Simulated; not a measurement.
# Collinear magnetic orders of GaFe3N, part 2 of 2

Does GaFe3N prefer parallel or opposed moments?

Plane-wave spin-polarised DFT; first run at PBEsol; each input names its own settings.

So far, largest site moment (μB): step 2 (order 1, typed as ferro +++) 1.17; step 3 (ferrimagnetic, start moments [0.0, 2.8, 2.8, -2.8, 0.0] μB …) 1.19.

### Step 4. Start 3: antiferro q=(0,1/2,1/2) +−+−+−

Level of this step: PBEsol; plane-wave spin-polarised DFT, collinear, default PAW files, self-consistent single point.

Wavevectors q are in fractions of the reciprocal vectors of the first cell as typed.

This order needs a doubled cell of 10 atoms.

Input file input.yaml:

```yaml
crystal:
  lattice:
    - [3.728742, 0.0, 0.0]
    - [0.0, 7.457484, 0.0]
    - [0.0, 3.728742, 3.728742]
  atoms:
    - { symbol: Ga, position: [0.5, 0.0, 0.5] }
    - { symbol: Ga, position: [0.5, 0.5, 0.5] }
    - { symbol: Fe, position: [0.5, 0.0, 0.0], spin: 2.8 }
    - { symbol: Fe, position: [0.5, 0.5, 0.0], spin: -2.8 }
    - { symbol: Fe, position: [0.0, 0.25, 0.0], spin: 2.8 }
    - { symbol: Fe, position: [0.0, 0.75, 0.0], spin: -2.8 }
    - { symbol: Fe, position: [0.0, 0.75, 0.5], spin: 2.8 }
    - { symbol: Fe, position: [0.0, 0.25, 0.5], spin: -2.8 }
    - { symbol: "N", position: [0.0, 0.0, 0.0] }
    - { symbol: "N", position: [0.0, 0.5, 0.0] }
magnetization:
  spin_polarized: true
kpoints:
  mp_grid: { grid: [10, 5, 10] }
hamiltonian:
  xc: pbesol
scf:
  occupations: { method: fermi_dirac, width: 0.1 }
  lower_state_search: "off"
checkpoint:
  write: ground.run
  compress: false
  write_wavefunctions: false
  write_every: 100000
```

Launch:

```
dft run input.yaml --threads 4 --pin off --max-ram 8192MiB --backend cpu --events-out ev --progress --plain --runs-dir out
```

Numbers of over 12 decimals in the logs are rounded to 6 here.

Log:

```text
[...]
Crystal: 10 atoms, lattice volume = 103.685 Å³
Basis set: ecut = 420 eV, 2045 PW (Γ)
Bands: 90, of which v1, the nominal top of the filled ones, is band 66 counted from 1 (65 counted from 0)
Symmetry: 4 space group operations
[...]
k-points: 108 of 500 (time reversal used)
[...]
Starting moments: Σ|m| = 16.8 μB on 6 of 10 sites
[...]
Free energy (F): -34939.411582 eV
[...]
Internal energy: -34939.071321 eV  (E = F + TS)
E sigma→0 (E₀):  -34939.241452 eV
Entropy (-TS):   -0.340261 eV (-34.026 meV/atom)
Fermi energy:    17.728489 eV
[...]
[key lines of the parts left out:]
SCF converged after 36 iterations
Magnetization: 0.0000 μB (66.0000 up, 66.0000 down)
```

Run time: 2 min. Hardware: 4 threads of Arm Neoverse V1, shared host; peak memory 1.3 GiB.

Site moment by atom:

```csv
atom,site moment (μB)
Ga1,0.00
Ga2,0.00
Fe3,1.23
Fe4,-1.23
Fe5,0.00
Fe6,0.00
Fe7,0.00
Fe8,0.00
N9,0.00
N10,0.00
```

The run ends antiferromagnetic, with moments up to 1.23 μB; some typed moments fell under 0.15 μB, 2.18 meV an atom below the first run in free energy.

### Step 5. Order 4, typed as antiferro q=(0,0,1/2) +−+−+−

The density is converged from the given moments; the state reached depends on that start.

This order needs a doubled cell of 10 atoms.

This run holds the same structure in another cell (b 7.457 → 3.729 Å, c 5.273 → 7.457 Å, α 45.0 → 90.0°).

input.yaml, the sections that differ from step 4:

```yaml
crystal:
  lattice:
    - [3.728742, 0.0, 0.0]
    - [0.0, 3.728742, 0.0]
    - [0.0, 0.0, 7.457484]
  atoms:
    - { symbol: Ga, position: [0.5, 0.5, 0.25] }
    - { symbol: Ga, position: [0.5, 0.5, 0.75] }
    - { symbol: Fe, position: [0.5, 0.0, 0.0], spin: 2.8 }
    - { symbol: Fe, position: [0.5, 0.0, 0.5], spin: -2.8 }
    - { symbol: Fe, position: [0.0, 0.5, 0.0], spin: 2.8 }
    - { symbol: Fe, position: [0.0, 0.5, 0.5], spin: -2.8 }
    - { symbol: Fe, position: [0.0, 0.0, 0.25], spin: 2.8 }
    - { symbol: Fe, position: [0.0, 0.0, 0.75], spin: -2.8 }
    - { symbol: "N", position: [0.0, 0.0, 0.0] }
    - { symbol: "N", position: [0.0, 0.0, 0.5] }
kpoints:
  mp_grid: { grid: [10, 10, 5] }
# magnetization, hamiltonian, scf, checkpoint: as in step 4
```

Log:

```text
[...]
Crystal: 10 atoms, lattice volume = 103.685 Å³
Basis set: ecut = 420 eV, 2041 PW (Γ)
Bands: 90, of which v1, the nominal top of the filled ones, is band 66 counted from 1 (65 counted from 0)
Symmetry: 8 space group operations
[...]
k-points: 63 of 500 (time reversal used)
[...]
Starting moments: Σ|m| = 16.8 μB on 6 of 10 sites
[...]
Free energy (F): -34939.400989 eV
[...]
Internal energy: -34939.026666 eV  (E = F + TS)
E sigma→0 (E₀):  -34939.213827 eV
Entropy (-TS):   -0.374322 eV (-37.432 meV/atom)
Fermi energy:    17.753239 eV
[...]
[key lines of the parts left out:]
SCF converged after 30 iterations
Magnetization: 0.0000 μB (66.0000 up, 66.0000 down)
```

Elapsed: 61 s, on 4 threads; peak memory 0.94 GiB.

The run ends antiferromagnetic, with moments up to 1.16 μB, 1.12 meV an atom below the first run in free energy.

### Step 6. Run 5 (antiferro q=(0,0,1/2) +−−++−)

A self-consistent run from these starting moments shows which magnetic state they lead to.

This order needs a doubled cell of 10 atoms.

Edit input.yaml of step 5 so:

```diff
@@ -10,4 +10,4 @@
     - { symbol: Fe, position: [0.5, 0.0, 0.5], spin: -2.8 }
-    - { symbol: Fe, position: [0.0, 0.5, 0.0], spin: 2.8 }
-    - { symbol: Fe, position: [0.0, 0.5, 0.5], spin: -2.8 }
+    - { symbol: Fe, position: [0.0, 0.5, 0.0], spin: -2.8 }
+    - { symbol: Fe, position: [0.0, 0.5, 0.5], spin: 2.8 }
     - { symbol: Fe, position: [0.0, 0.0, 0.25], spin: 2.8 }
```

Log:

```text
[...]
Crystal: 10 atoms, lattice volume = 103.685 Å³
Basis set: ecut = 420 eV, 2041 PW (Γ)
Bands: 90, of which v1, the nominal top of the filled ones, is band 66 counted from 1 (65 counted from 0)
Symmetry: 8 space group operations
[...]
k-points: 63 of 500 (time reversal used)
[...]
Starting moments: Σ|m| = 16.8 μB on 6 of 10 sites
[...]
Free energy (F): -34939.396771 eV
[...]
Internal energy: -34939.039054 eV  (E = F + TS)
E sigma→0 (E₀):  -34939.217913 eV
Entropy (-TS):   -0.357717 eV (-35.772 meV/atom)
Fermi energy:    17.728798 eV
[...]
[key lines of the parts left out:]
SCF converged after 29 iterations
Magnetization: 0.0000 μB (66.0000 up, 66.0000 down)
```

Wall time 58 s (4 threads); peak memory 0.94 GiB.

The run ends antiferromagnetic, with moments up to 1.09 μB, 0.701 meV an atom below the first run in free energy.

### Step 7. Energies of the orders

Lowest of the starts tried; no proof of the ground state; magnetic atoms are those with over 0.18 μB in the lowest state with moments; «order kept» is no where a typed moment turned over or fell under 0.15 μB. Ranking, by row:

```csv
typed order,final state,order kept,energy over the lowest (meV an atom),energy (meV a magnetic atom),largest moment (μB),net moment (μB a cell),atoms
"antiferro q=(0,1/2,1/2) +-+-+-",antiferromagnetic,no,0,0,1.228,0,10
"antiferro q=(0,0,1/2) +-+-+-",antiferromagnetic,yes,1.059,5.297,1.162,0,10
"antiferro q=(0,0,1/2) +--++-",antiferromagnetic,yes,1.481,7.405,1.093,0,10
ferro +++,ferromagnetic,yes,2.182,10.91,1.168,3.662,5
ferri ++-,ferrimagnetic,yes,4.564,22.82,1.192,1.836,5
```

### Step 8. Summary of results

```yaml
lowest_state_found: antiferromagnetic (typed antiferro q=(0,1/2,1/2) +−+−+−)
largest_site_moment_in_that_state: 1.23 μB
net_moment_a_cell_in_that_state: 0 μB
next_state: antiferromagnetic, 5.30 meV a magnetic atom higher
```

**Reading.** Of the runs that finished, the antiferromagnetic state from the start «antiferro q=(0,1/2,1/2) +−+−+−» lies lowest, with moments up to 1.23 μB, 5.3 meV a magnetic atom below the next, another antiferromagnetic state. 1 of 5 starts lost or turned typed moments, so their energies belong to the state reached, not the one typed. These are free energies at a smearing of 0.1 eV; extrapolated to zero width the step to the next state is 13.8 meV a magnetic atom.

**Limits.** Only free energies at a smearing of 0.1 eV are compared; with states at the Fermi level the differences shift at zero width. Only 5 distinct collinear end states were compared; further patterns, canted and longer-period orders are not in the ranking. The cell is a computed entry of a database, at its computed volume; whether it is the phase that this substance takes at low temperature was not checked, so the results belong to this structure alone. The program's own search for lower states was off in the run that this rests on.

[Logs and program files are shortened in this print: banners, set-up blocks, solver, clock and traceback lines can be left out without a mark of their own.]

[Logs are printed without paths, hosts, clocks, repeated set-up lines and the standing remarks that a program may print on its own settings, such as how far it seeks lower states.]

[Hosts, paths, dates, database ids (printed as entryN), source tags and the programs' standing remarks are cut or masked in the printed files.]

[Where a cell is said to come from a database of computed structures, the database is the Materials Project.]
